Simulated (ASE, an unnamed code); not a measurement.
## Void in CuSe2O5 (112 atoms): a reference run and its variants

The cell holds 112 atoms: 14 Cu, 28 Se and 70 O. Cell: a = 12.387 Å, b = 9.740 Å, c = 15.983 Å, α = 90.0°, β = 112.0°, γ = 90.0°. It derives from CuSe2O5 (C2/c, COD entry), repeated 1×2×2. C2/c (COD entry) CuSe2O5 (cell 12.39, 4.87, 7.992, 90, 112, 90), 1 x 2 x 2 conventional cells, the 2 Cu, 4 Se, 10 O nearest the centre removed; not relaxed, displaced by a Gaussian of 0.02 Å. Nearest the centre at fractional (0.543, 0.513, 0.514): Se37 at 3.66 Å, Se38 at 3.68 Å, Se5 at 3.68 Å, O81 at 3.84 Å, Se63 at 3.88 Å, O104 at 3.95 Å, O21 at 4.01 Å, Cu61 at 4.02 Å.

Geometry: as built.

Reference run: Kohn-Sham DFT, PBE, PAW (set soft_2, large core), plane waves (unnamed code), cutoff 420 eV, k-mesh 1×2×1, fermi-dirac smearing of 0.025 eV.

| Property | Result |
| --- | --- |
| r.m.s. force component | 1.022 eV/Å |
| pressure | 4.661 GPa |
| spacing of highest filled and lowest empty level | 0.0113 eV |
| SCF cycles | 43 |
| time | 1.8 min on 8 threads of Arm Neoverse V2, shared host |

**Question.** The same geometry is run again with each of these changes. How far do the results move, and how long does each run take?
- small-core PAW
- functional LDA (small core)
- cutoff 350 eV
- k-mesh 2×3×2
- accuracy high
- support functions low
- Γ point alone
- functional RPBE
- hamiltonian.pseudopotentials.accuracy = "standard", hamiltonian.pseudopotentials.core removed, hamiltonian.pseudopotentials.kind = "nc", scf.eigensolver.kind = "davidson" and scf.lower_state_search = "standard"

Differences are against the plane-wave reference (Kohn-Sham DFT, PBE, PAW (set soft_2, large core), plane waves), whose r.m.s. force component is 1.02 eV/Å. Energies are set beside the reference only for runs with its functional, potentials and electron count. The program adds a Pulay correction for the finite basis to its stress, so pressure follows the cutoff otherwise than in a code without one. Times are for 8 threads of Arm Neoverse V2, shared host. The reference's time includes the DOS, ELF and grids, which some other runs skip.

```tsv
run	Δ force, r.m.s. (meV/Å)	share of r.m.s. force (%)	Δ energy (meV/atom)	Δ pressure (GPa)	cycles	time	host memory (GiB)
reference	-	-	-	-	43	1.8 min	7.9
small-core PAW	10.2	1.00	-	-0.0487	36	2 min	9.5
functional LDA (small core)	294	28.8	-	-7.39	42	2.2 min	9.3
cutoff 350 eV	7.20	0.705	57.6	-0.0354	51	88 s	6.1
k-mesh 2×3×2	17.0	1.66	-1.18	-0.0117	47	13 min	11
accuracy high	0.019	0.0019	0	0	57	2.1 min	8.1
support functions low	3.14	0.307	-5.89	-0.0141	57	7.1 min	4.7
Γ point alone	9.85	0.964	-0.606	4.0e-4	48	53 s	2.8
functional RPBE	71.0	6.95	-	2.95	49	1.8 min	8.0
hamiltonian.pseudopotentials.accuracy = "standard", hamiltonian.pseudopotentials.core removed, hamiltonian.pseudopotentials.kind = "nc", scf.eigensolver.kind = "davidson" and scf.lower_state_search = "standard"	30.9	3.02	-	-0.241	46	17 min	14
```

Among the changes of functional, dispersion, potentials or spin set against this reference that can be judged, functional RPBE moves the forces most, by 71 meV/Å r.m.s. (7.0 %). Left aside, for changing more than the model or being in doubt: functional LDA (small core) (294 meV/Å) and hamiltonian.pseudopotentials.accuracy = "standard", hamiltonian.pseudopotentials.core removed, hamiltonian.pseudopotentials.kind = "nc", scf.eigensolver.kind = "davidson" and scf.lower_state_search = "standard" (31 meV/Å). Among numerical settings the force difference runs from 0.019 meV/Å (accuracy high) to 17 meV/Å (k-mesh 2×3×2). The tighter setting k-mesh 2×3×2 moves forces by 1.7 %, so the reference isn't converged in that respect. At 112 atoms the run with support functions low takes roughly 4.0 times the time of plane waves (whose run also made extra analyses, so the like-for-like ratio is larger), in 57 SCF cycles against 43. Differences between support functions and plane waves include what basis error the plane-wave run still has. The main run has no spin polarisation, so moments on Cu can't form in it, and no Hubbard term.

[Logs are printed without paths, hosts, clocks, repeated set-up lines and the standing remarks that a program may print on its own settings, such as how far it seeks lower states.]

[Hosts, paths, dates, database ids (printed as entryN), source tags and the programs' standing remarks are cut or masked in the printed files.]
